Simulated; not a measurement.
# Zn_C in C (Fd-3m), charge −2, part 2 of 2

How does the lattice of C (Fd-3m) respond to Zn_C at charge −2, and which states lie at the filling edge? The model is a cell of 128 host atoms with 1 C taken out and 1 Zn put in.

Plane-wave PAW DFT, PBEsol; relaxation and single points of a defect supercell at fixed charge in a uniform background.

So far: Starting point; Geometry, PBEsol.

## 3. Single point on the relaxed structure

Level of this step: plane-wave PAW DFT, PBEsol; single point of a charged defect supercell on the structure relaxed with PBEsol; PAW set soft_1.

Defect states can disperse in a cell of this size, so the energy is taken again at a 2×2×2 shifted mesh, on the relaxed structure. This run also reports how far each state near the gap is spread.

The sampling is now a 2×2×2 shifted mesh.

qm2.point/input.yaml

```yaml
crystal:
  checkpoint: "../qm2.relax.run"
  host: checkpoint
total_charge: -2
basis:
  ecutwfc: 420
  xc_grid: 2
hamiltonian:
  xc: pbesol
  pseudopotentials: { kind: paw, paw: { folder: soft_1 }, xc_functional: pbe }
kpoints:
  mp_grid: { grid: [2, 2, 2], shift: [0.5, 0.5, 0.5] }
scf:
  occupations: { method: fermi_dirac, width: 0.01 }
  max_iter: 80
output:
  forces: true
  eigenvalues: true
  charged_corrections:
    epsilon: 5.87
    static_epsilon: 5.87
    defect_position: [0.5, 0.5, 0.5]
  eigenstates: { localisation: true }
  populations: true
checkpoint:
  read: "../qm2.relax.run"
  write: "../qm2.point.run"
  compress: false
  write_wavefunctions: false
  write_every: 100000
```

Command:

```sh
dft run input.yaml --threads 4 --pin off --max-ram 15073MiB --backend cpu --events-out ev --progress --plain --runs-dir out
```

Numbers of over 12 decimals in the logs are rounded to 6 here.

Output:

```text
[...]
Warning: the atoms were moved onto the symmetric positions of the space group found under crystal.symmetry.tolerance 1.0e-5 (fractional; [...]
Warning: checkpoint.read: the run can stay near the saved state's solution: 99 site(s) moved relative to the saved geometry (max |Δs| = 7.081e-6 fractional); [...]
crystal.checkpoint: the structure is that of <dir>, a `relax` run, at its step 6: its result, under pbesol at a charge of -2 e; 128 atoms read, 0 with a starting moment; crystal.structure_sha256 for this input is
[...]
Crystal: 128 atoms, lattice volume = 718.100 Å³
Basis set: ecut = 420 eV, 14163 PW (Γ), exchange–correlation on 144×144×144 points (8 copies of the dense FFT grid, shifted against one another)
Bands: 389, of which v1, the nominal top of the filled ones, is band 261 counted from 1 (260 counted from 0)
Symmetry: 2 space group operations
[...]
k-points: 3 of 8 (time reversal used)
[...]
iter 1 solved again at ethr=4.90e-6 eV; its pass at ethr=3.10e-3 eV (dr2=2.56e-2 eV) is discarded
[...]
SCF iter   7: F=-34567.943509 eV  HF=-34567.943509 eV  |F-HF|=2.73e-8  |Δ(HF+E_count)|=   1.85e-7  Δρ=3.39e-6  dr2=4.44e-8  ethr=1.92e-11  ⟨swp⟩=11.0  Hψ=5102  notcnv=0
SCF 1 converged in 7 iterations: F = -34567.943509 eV  dr2 = 4.44e-8
[...]
SCF converged after 7 iterations
Free energy (F): -34567.943509 eV
[...]
Internal energy: -34567.943509 eV  (E = F + TS)
E sigma→0 (E₀):  -34567.943509 eV
Fermi energy:    16.742956 eV
[...]
--- Forces (eV/Å), atoms counted from 1 ---
  atom   1  C      0.03518428     0.03518428     0.03401959
  atom   2  C     -0.03545838    -0.03545838    -0.03442033
  [... 51 atoms left out ...]
  atom  54  C     -0.05765957     0.05674356     0.05584048
  [... 6 atoms left out ...]
  atom  61  C     -0.02770622     0.09395974     0.08304159
  [... 16 atoms left out ...]
  atom  78  C      0.05674356    -0.05765957     0.05584048
  [... 5 atoms left out ...]
  atom  84  C      0.05326362     0.05326362    -0.05760289
  atom  85  Zn    -0.01772026    -0.01772026    -0.01316871
  atom  86  C     -0.10562424    -0.10562424    -0.10755110
  atom  87  C      0.05170024     0.05170024    -0.03157329
  [... 3 atoms left out ...]
  atom  91  C      0.08465646     0.09365754    -0.02728299
  [... 1 atom left out ...]
  atom  93  C      0.05110108    -0.03167917     0.05125838
  [... 23 atoms left out ...]
  atom 117  C     -0.03167917     0.05110108     0.05125838
  [... 11 atoms left out ...]
  max |Σ_I F_I| component: 1.60e-5 eV/Å
--- Charged-cell corrections in eV (Makov–Payne, q = -2.000 e, ε = 5.870) ---
[...]
E_corr1          = +1.582420  (monopole, q²α_M/2εL)
[...]
--- Band table (eV) ---
[...]
[... further k-points left out ...]
--- Löwdin populations: 128 sites ---
  site symbol       q [e]
     0      C      3.9972
     1      C      3.9979
  [... 51 atoms left out ...]
    53      C      4.4693
  [... 6 atoms left out ...]
    60      C      3.9900
  [... 16 atoms left out ...]
    77      C      4.4693
  [... 5 atoms left out ...]
    83      C      4.4693
    84     Zn     10.4310
    85      C      4.4673
    86      C      3.9900
  [... 3 atoms left out ...]
    90      C      3.9900
  [... 1 atom left out ...]
    92      C      3.9899
  [... 23 atoms left out ...]
   116      C      3.9899
  [... 11 atoms left out ...]
  spilling = 0.003891 (of n_electrons = 522.000000)
```

The job ended after 87 s (4 threads of Arm Neoverse V1, shared host; peak memory 4 GiB).

In the SCF lines HF is the Harris–Foulkes energy and dr2 the Hartree energy of the density residual, in eV; the loop may stop once dr2 is under the threshold and the program's other checks hold. Hψ counts applications of the Hamiltonian.

Under PBEsol at a 2×2×2 shifted mesh the largest force component on this structure is 0.11 eV/Å, so it isn't at rest in these settings.

States next to the filling edge at the first k-point, on the run's own zero (eigenstates.tsv). The participation number counts the atoms that a state is spread over, of 128; bands count from 0.

| spin | band | energy (eV) | occupation | participation | largest share on | share |
| --- | --- | --- | --- | --- | --- | --- |
| both | 255 | 12.722 | 2.00 | 122.6 | C86 | 0.01 |
| both | 256 | 13.177 | 2.00 | 119.4 | C54 | 0.01 |
| both | 257 | 13.177 | 2.00 | 119.4 | C84 | 0.01 |
| both | 258 | 15.287 | 2.00 | 7.3 | C86 | 0.31 |
| both | 259 | 15.543 | 2.00 | 8.4 | C54 | 0.20 |
| both | 260 | 15.543 | 2.00 | 8.4 | C84 | 0.27 |
| both | 261 | 18.094 | 0.00 | 113.5 | C7 | 0.01 |
| both | 262 | 18.094 | 0.00 | 113.5 | C122 | 0.01 |
| both | 263 | 18.146 | 0.00 | 112.0 | C43 | 0.02 |
| both | 264 | 18.159 | 0.00 | 112.6 | C88 | 0.02 |
| both | 265 | 18.159 | 0.00 | 112.6 | C27 | 0.01 |

Under PBEsol at the first k-point of a 2×2×2 shifted mesh, the highest filled state is spread over 8 of 128 atoms, and the lowest empty one, 2.55 eV above it, is spread over 114 of 128 atoms.

Löwdin populations of the atoms near the centre, and their excess over far atoms of the same element, which can also hold differences between inequivalent host sites (the log counts sites from 0):

```
atom  distance from the centre (Å)  electrons  excess
Zn85                          0.00     10.431       -
 C54                          1.78      4.469   0.471
 C86                          1.78      4.467   0.469
 C84                          1.78      4.469   0.471
 C78                          1.79      4.469   0.471
 C93                          2.54      3.990  -0.008
 C87                          2.54      3.990  -0.008
C117                          2.55      3.990  -0.008
```

From the caveats of place-levels on the PBEsol run of this state at a 2×2×2 shifted mesh, each cut to its opening words:

- charge −2: it parts from the run that its charge is read beside by 2 carriers, of which the mean alone is read, by its potential at epsilon 5.87, taken for that of held [...]
- charge −2: its alignment with the host at atomic sites is doubtful: the mean over the far sites moves by +0.0653 eV from their farther parts to their nearer, more than [...]

## 4. What came out

```
charge                                                                 : −2
total moment                                                           : none, the run has no spin polarisation
energy gained in the first finished relaxation of this state as set up : 14.02 eV, from the randomly displaced start
largest displacement from the ideal sites                              : 0.25 Å
neighbours of Zn85                                                     : C 1.78, C 1.78, C 1.78, C 1.78, C 2.55, C 2.55, C 2.55, C 2.55, C 2.55, C 2.55, C 2.55, C 2.55, C 2.55, C 2.55 Å
correction by place-levels, image charge and alignment (PBEsol)        : 1.19 eV
move of Zn85 off its site                                              : 0.00 Å
highest filled state at the first k-point                              : spread over 8 of 128 atoms
lowest empty state at the first k-point                                : 2.55 eV above it, spread over 114 of 128 atoms
```

At charge −2 the cell relaxes by 14.02 eV from its start (a figure that depends in part on that start) in its first finished relaxation; after the last one (PBEsol) atoms stand up to 0.25 Å from the ideal sites; at the first k-point the highest filled state is spread over 8 of 128 atoms and the lowest empty one lies 2.55 eV above it. place-levels (PBEsol) holds charge −2 at 0 μB, and puts (−1/−2) at 2.69 eV above the valence top, with a gap of 4.02 eV. The energy fell by 14.021 eV from the randomly displaced start; against the sites as typed, C86 ends farthest off, by 0.25 Å, once the mean shift is taken out. Against a neutral run at the same places, place-levels reads the difference in charge as narrow (1.27 Å where it is widest against the cell, wide from 1.42 Å); the carrier so read can be that of either run. Limits: PBEsol makes the gap too small and tends to spread out bound carriers; force components of up to 0.11 eV/Å remain in a run at the final settings.

[Logs are printed without paths, hosts, clocks, repeated set-up lines and the standing remarks that a program may print on its own settings, such as how far it seeks lower states.]

[Hosts, paths, dates, database ids (printed as entryN), source tags and the programs' standing remarks are cut or masked in the printed files.]

[A defect's name tells the site on which it was built; relaxed atoms can leave that site.]

[For some hosts the program warned that the k-mesh of the response run may be too coarse for force constants and the static dielectric constant; such warnings are not shown here.]
